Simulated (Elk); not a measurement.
## Cost against accuracy in the optics of CsI

Settings are changed, step by step, from a base run on CsI.

Method: DFT, PBE, all-electron APW+lo, Dirac cores, scalar-relativistic bands, independent-particle optical response without local fields, in Elk 11.2.3 (patched build).

### 1. The structure

Symmetry: Pm-3m, No. 221, cubic system. Conventional cell: a = 4.567 Å, b = 4.567 Å, c = 4.567 Å, α = 90.00°, β = 90.00°, γ = 90.00°. Nearest to Cs lie 8 I at 3.95 Å. I has 8 Cs at 3.95 Å nearest. Farther neighbours and most contacts between anions are not listed.

### 2. Ground state

First the ground state: is it a metal or has it a gap?

This step: DFT, PBE, all-electron APW+lo, Dirac cores, scalar-relativistic bands, ground state (Elk 11.2.3 (patched build)).

Contents of elk.in:

```
tasks
  0
  120

xctype
  20

nempty
  14

lorbcnd
  .true.

rgkmax
  7.0

swidth
  0.0018375

maxscl
  100

epsengy
  1e-05

sppath
  './'

avec
  8.629812293329 0.000000000000 0.000000000000
  0.000000000000 8.629812293329 0.000000000000
  0.000000000000 0.000000000000 8.629812293329

atoms
  2
  'Cs.in'
  1
  0.000000000000 0.000000000000 0.000000000000   0.000 0.000 0.000
  'I.in'
  1
  0.500000000000 0.500000000000 0.500000000000   0.000 0.000 0.000

ngridk
  8 8 8
```

Started as:

```bash
$ OMP_NUM_THREADS=4 elk
```

Numbers of over 12 decimals in the logs are rounded to 6 here.

Output:

```text
┌─────────────────────────┐
│ Elk code version 11.2.3 │
└─────────────────────────┘

All units are atomic (Hartree, Bohr, etc.)

┌─────────────────────────────────────────────────┐
│ Ground-state run starting from atomic densities │
└─────────────────────────────────────────────────┘

Lattice vectors :
   8.629812293       0.000000000       0.000000000
   0.000000000       8.629812293       0.000000000
   0.000000000       0.000000000       8.629812293

Reciprocal lattice vectors :
  0.7280790235       0.000000000       0.000000000
[...]
interstitial                :    4.017115950
 muffin-tins (core leakage)
  species : 1 (Cs)
   atom 1                    :    53.01517737     (  0.1202877698E-04)
  species : 2 (I)
   atom 1                    :    50.96770668     (  0.2008704336E-03)
 total in muffin-tins        :    103.9828840
 total calculated charge     :    107.9997822
 total charge                :    108.0000000
 error                       :   0.2178439680E-03

┌──────────────────────────────┐
│ Self-consistent loop stopped │
└──────────────────────────────┘

Warning : core states of species 2 leak from the muffin-tin :   0.2008704336E-03

Wrote STATE.OUT
[key lines of the parts left out:]
total energy                :     -14909.459445809
```

Wall time 12 s (4 threads of Arm Neoverse V2, shared host); peak memory 0.12 GiB.

Read-outs, printed or worked out from the files:

- total energy: -14909 Ha
- Fermi energy: 2.932 eV
- DOS at the Fermi level: 2.00e-9 states/eV/cell
- gap on the k-mesh: 3.898 eV
- direct gap on the mesh: 3.983 eV

There is a gap, 3.90 eV on this mesh (points off the mesh can give less), so no carriers' term is needed.

### 3. Independent particles

The spectrum is a sum over vertical transitions between filled and empty bands at the fixed density, so many empty bands are needed.

This step: DFT, PBE, all-electron APW+lo, Dirac cores, scalar-relativistic bands, independent-particle optical response without local fields (Elk 11.2.3 (patched build)).

Edit elk.in of step 2 so:

```diff
@@ -1,4 +1,6 @@
 tasks
-  0
-  120
+  121
+
+optcomp
+  1 1
 
@@ -17,9 +19,7 @@
 swidth
-  0.0018375
+  0.0036749
 
-maxscl
-  100
-
-epsengy
-  1e-05
+wplot
+  400 100 0
+  0.0 0.80849
```

Started as:

```bash
$ OMP_NUM_THREADS=4 elk
```

Output:

```text
┌─────────────────────────────────┐
│ Elk code version 11.2.3 started │
└─────────────────────────────────┘

Info(readinput): the functional depends on the density's gradient
 muffin-tin radial points multiplied by    2.00000
 (not where nrmtscf is given)

┌────────────────────┐
│ Current task : 121 │
└────────────────────┘

Info(dielectric):
 dielectric tensor written to EPSILON_ij.OUT
 optical conductivity written to SIGMA_ij.OUT
 for components
  i = 1, j = 1

┌──────────────────┐
│ Elk code stopped │
└──────────────────┘
```

Wall time 1.1 s (4 threads); peak memory 0.05 GiB.

This step gave:

| Quantity | Value |
| --- | --- |
| electronic dielectric constant ε∞, mean over x, y and z (by symmetry where fewer were run) | 3.688 |
| main peak of Im epsilon, first axis | 5.953 eV |

The Im ε, E ∥ x has structure finer than the step of the table below, so its rows give means over 1 eV, whole bins alone (the curve runs from 0 to 20.0 eV). Peaks (eV: height): 5.9: 7.21, 6.5: 5.51, 7.4: 6.67, 13.4: 3.01.

Values under the direct gap are tails of Lorentzian lines. Im ε, E ∥ x against photon energy; means over each step:

| photon energy (eV) | Im ε, E ∥ x |
| --- | --- |
| 1 | 0.0118 |
| 2 | 0.0287 |
| 3 | 0.0661 |
| 4 | 0.477 |
| 5 | 2.92 |
| 6 | 5.90 |
| 7 | 4.87 |
| 8 | 2.95 |
| 9 | 1.42 |
| 10 | 1.51 |
| 11 | 1.77 |
| 12 | 2.47 |
| 13 | 2.57 |
| 14 | 2.32 |
| 15 | 1.93 |
| 16 | 0.830 |
| 17 | 1.01 |
| 18 | 0.673 |
| 19 | 0.374 |

### 4. RPA with local fields

Local fields let the induced charge screen the field inside the cell, which as a rule lowers ε, most along directions where the density is uneven.

This step: DFT, PBE, all-electron APW+lo, Dirac cores, scalar-relativistic bands, RPA, optical limit (Elk 11.2.3 (patched build)).

Edit elk.in of step 3 so:

```diff
@@ -1,3 +1,9 @@
 tasks
-  121
+  320
+
+fxctype
+  1
+
+gmaxrf
+  2.2
```

Started as:

```bash
$ OMP_NUM_THREADS=4 elk
```

Output:

```text
┌─────────────────────────────────┐
│ Elk code version 11.2.3 started │
└─────────────────────────────────┘

Info(readinput): the functional depends on the density's gradient
 muffin-tin radial points multiplied by    2.00000
 (not where nrmtscf is given)

┌────────────────────┐
│ Current task : 320 │
└────────────────────┘

Info(tddftlr):
 Dielectric tensor written to EPSILON_TDDFT_ij.OUT
 Inverse written to EPSINV_TDDFT_ij.OUT
 Macroscopic part written to EPSM_TDDFT_ij.OUT
 for components
  i = 1, j = 1

 Faraday angle parameters Δδ and Δβ written to FARADAY.OUT
 MOKE Kerr angle written to KERR_TDDFT.OUT
 Magnetic linear dichroism (MLD) spectrum written to MLD.OUT

 Note that the q-vector is zero and therefore the head of the
 tensor is a 3 × 3 matrix and the wings are 3 × ngrf matrices

┌──────────────────┐
│ Elk code stopped │
└──────────────────┘
```

It took 12 min on 4 threads; peak memory 0.42 GiB.

This step gave:

* electronic dielectric constant ε∞, mean over x, y and z (by symmetry where fewer were run): 3.040
* main peak of Im epsilon, first axis: 5.999 eV

The runs together. Table of Im ε by photon energy; read off at these points:

| photon energy (eV) | base run | RPA with local fields |
| --- | --- | --- |
| 0.00 | 0 | - |
| 0.50 | 0.00556 | 0.00387 |
| 1.00 | 0.0116 | 0.00808 |
| 1.50 | 0.0188 | 0.0130 |
| 2.00 | 0.0280 | 0.0194 |
| 2.50 | 0.0412 | 0.0284 |
| 3.00 | 0.0625 | 0.0429 |
| 3.50 | 0.107 | 0.0739 |
| 4.00 | 0.371 | 0.284 |
| 4.50 | 1.15 | 0.803 |
| 5.00 | 2.58 | 1.53 |
| 5.50 | 5.19 | 2.89 |
| 5.67 | 6.88 | 4.24 |
| 6.00 | 6.95 | 5.26 |
| 6.50 | 5.49 | 3.63 |
| 7.00 | 4.08 | 2.58 |
| 7.43 | 6.65 | 3.50 |
| 7.50 | 6.27 | 4.09 |
| 7.59 | 5.10 | 4.55 |
| 8.00 | 2.87 | 3.77 |
| 8.50 | 1.54 | 1.99 |
| 9.00 | 1.39 | 1.42 |
| 9.50 | 1.22 | 0.997 |
| 10.00 | 1.46 | 0.883 |
| 10.50 | 1.92 | 1.34 |
| 11.00 | 1.84 | 1.46 |
| 11.50 | 1.99 | 1.79 |
| 12.00 | 2.65 | 1.89 |
| 12.50 | 2.39 | 1.81 |
| 13.00 | 2.28 | 1.24 |
| 13.37 | 3.01 | 1.54 |
| 13.50 | 2.58 | 1.62 |
| 14.00 | 2.15 | 1.23 |
| 14.50 | 2.43 | 1.34 |
| 15.00 | 1.90 | 0.987 |
| 15.50 | 1.47 | 1.20 |
| 16.00 | 0.618 | 1.19 |
| 16.50 | 0.788 | 0.800 |
| 17.00 | 1.20 | 0.855 |
| 17.50 | 0.843 | 0.787 |
| 18.00 | 0.759 | 0.706 |
| 18.50 | 0.408 | 1.04 |
| 19.00 | 0.358 | 0.875 |
| 19.50 | 0.302 | 0.678 |
| 20.00 | 0.357 | 0.585 |

ε∞ goes from 3.69 to 3.04 and the main peak goes from 5.95 to 6.00 eV, at 56 times the base run's time with the bands' step included (this step alone took 12 min, against 1.1 s).

### 5. ALDA kernel

ALDA on top of RPA lets exchange and correlation respond too.

This step: DFT, PBE, all-electron APW+lo, Dirac cores, scalar-relativistic bands, linear-response TDDFT with the ALDA kernel, optical limit (Elk 11.2.3 (patched build)).

Edit elk.in of step 4 so:

```diff
@@ -4,3 +4,3 @@
 fxctype
-  1
+  3
```

Started as:

```bash
$ OMP_NUM_THREADS=4 elk
```

Output:

```text
┌─────────────────────────────────┐
│ Elk code version 11.2.3 started │
└─────────────────────────────────┘

Info(readinput): the functional depends on the density's gradient
 muffin-tin radial points multiplied by    2.00000
 (not where nrmtscf is given)

┌────────────────────┐
│ Current task : 320 │
└────────────────────┘

Info(tddftlr):
 Dielectric tensor written to EPSILON_TDDFT_ij.OUT
 Inverse written to EPSINV_TDDFT_ij.OUT
 Macroscopic part written to EPSM_TDDFT_ij.OUT
 for components
  i = 1, j = 1

 Faraday angle parameters Δδ and Δβ written to FARADAY.OUT
 MOKE Kerr angle written to KERR_TDDFT.OUT
 Magnetic linear dichroism (MLD) spectrum written to MLD.OUT

 Note that the q-vector is zero and therefore the head of the
 tensor is a 3 × 3 matrix and the wings are 3 × ngrf matrices

┌──────────────────┐
│ Elk code stopped │
└──────────────────┘
```

Wall time 12 min (4 threads); peak memory 0.42 GiB; 45 min of CPU time.

Read-outs, printed or worked out from the files:

* electronic dielectric constant ε∞, mean over x, y and z (by symmetry where fewer were run): 3.267
* main peak of Im epsilon, first axis: 5.970 eV

The Im ε has structure finer than the step of the table below, so its rows give means over 0.5 eV, whole bins alone (the curve runs from 0.0550 to 20.0 eV). Peaks (eV: height): RPA with local fields 6.00: 5.30, 7.59: 4.55, 12.38: 1.98; ALDA kernel 6.00: 6.12, 7.54: 4.91, 11.94: 2.37.

The runs together. The Im ε by photon energy; means over each step:

| photon energy (eV) | RPA with local fields | ALDA kernel |
| --- | --- | --- |
| 0.5 | 0.00389 | 0.00463 |
| 1.0 | 0.00811 | 0.00967 |
| 1.5 | 0.0131 | 0.0157 |
| 2.0 | 0.0195 | 0.0234 |
| 2.5 | 0.0286 | 0.0346 |
| 3.0 | 0.0435 | 0.0532 |
| 3.5 | 0.0776 | 0.0962 |
| 4.0 | 0.264 | 0.332 |
| 4.5 | 0.853 | 1.10 |
| 5.0 | 1.67 | 2.31 |
| 5.5 | 3.28 | 4.42 |
| 6.0 | 4.25 | 5.02 |
| 6.5 | 3.54 | 3.90 |
| 7.0 | 2.75 | 2.94 |
| 7.5 | 3.75 | 4.13 |
| 8.0 | 3.49 | 3.28 |
| 8.5 | 1.97 | 1.81 |
| 9.0 | 1.42 | 1.39 |
| 9.5 | 1.02 | 1.06 |
| 10.0 | 0.908 | 0.991 |
| 10.5 | 1.25 | 1.42 |
| 11.0 | 1.42 | 1.65 |
| 11.5 | 1.80 | 2.12 |
| 12.0 | 1.79 | 2.17 |
| 12.5 | 1.77 | 1.80 |
| 13.0 | 1.41 | 1.46 |
| 13.5 | 1.47 | 1.48 |
| 14.0 | 1.17 | 1.26 |
| 14.5 | 1.25 | 1.32 |
| 15.0 | 1.01 | 1.15 |
| 15.5 | 1.22 | 1.45 |
| 16.0 | 1.13 | 0.969 |
| 16.5 | 0.818 | 0.759 |
| 17.0 | 0.829 | 0.874 |
| 17.5 | 0.803 | 0.886 |
| 18.0 | 0.733 | 0.856 |
| 18.5 | 0.943 | 0.911 |
| 19.0 | 0.844 | 0.743 |
| 19.5 | 0.698 | 0.581 |

Against “RPA with local fields”: ε∞ goes from 3.04 to 3.27 and the main peak goes from 6.00 to 5.97 eV, at about the same cost with the bands' step included (this step alone took 12 min, against 12 min).

### 6. The ladder

Times include the step that made the bands; memory is that of the last step alone.

Times are for 4 threads of Arm Neoverse V2, shared host. The series side by side:

| no. | run | electronic dielectric constant ε∞, mean over x, y and z (by symmetry where fewer were run) | main peak of Im epsilon, first axis (eV) | time | memory (GiB) |
| --- | --- | --- | --- | --- | --- |
| 1 | independent particles | 3.688 | 5.953 | 13 s | 0.05 |
| 2 | RPA with local fields | 3.040 | 5.999 | 12 min | 0.42 |
| 3 | ALDA kernel | 3.267 | 5.970 | 12 min | 0.42 |

### 7. Results

```
electronic dielectric constant ε∞, mean over x, y and z (by symmetry where fewer were run) (independent particles) : 3.69
main peak of Im epsilon, first axis                                                                                : 5.95 eV
```

ε∞ moves most in “RPA with local fields” (-18 %) and “ALDA kernel, local fields included” (-11 %). On the mesh the gap is 3.90 eV and the least direct gap 3.98 eV, so on this mesh the band edges lie at different points. Across the runs of step 6 the electronic dielectric constant ε∞, mean over x, y and z (by symmetry where fewer were run) runs from 3.04 (RPA with local fields) to 3.69 (independent particles), while the wall time spans a factor of 56. In the base spectrum excitons and phonon-assisted transitions are missing, and so are local fields; PBE gaps are as a rule too small, which pulls the onset down and ε∞ up. Spin-orbit coupling is left out although heavy atoms are present. The sum runs over mesh points, so small or evenly spaced maxima can still be ripples of the mesh. The curves end at 20 eV, about where the summed bands run out.

[Machine, clock and banner lines and Python warnings are left out of the logs.]

[Logs are printed without paths, hosts, clocks, repeated set-up lines and the standing remarks that a program may print on its own settings, such as how far it seeks lower states.]

[Hosts, paths, dates, database ids (printed as entryN), source tags and the programs' standing remarks are cut or masked in the printed files.]
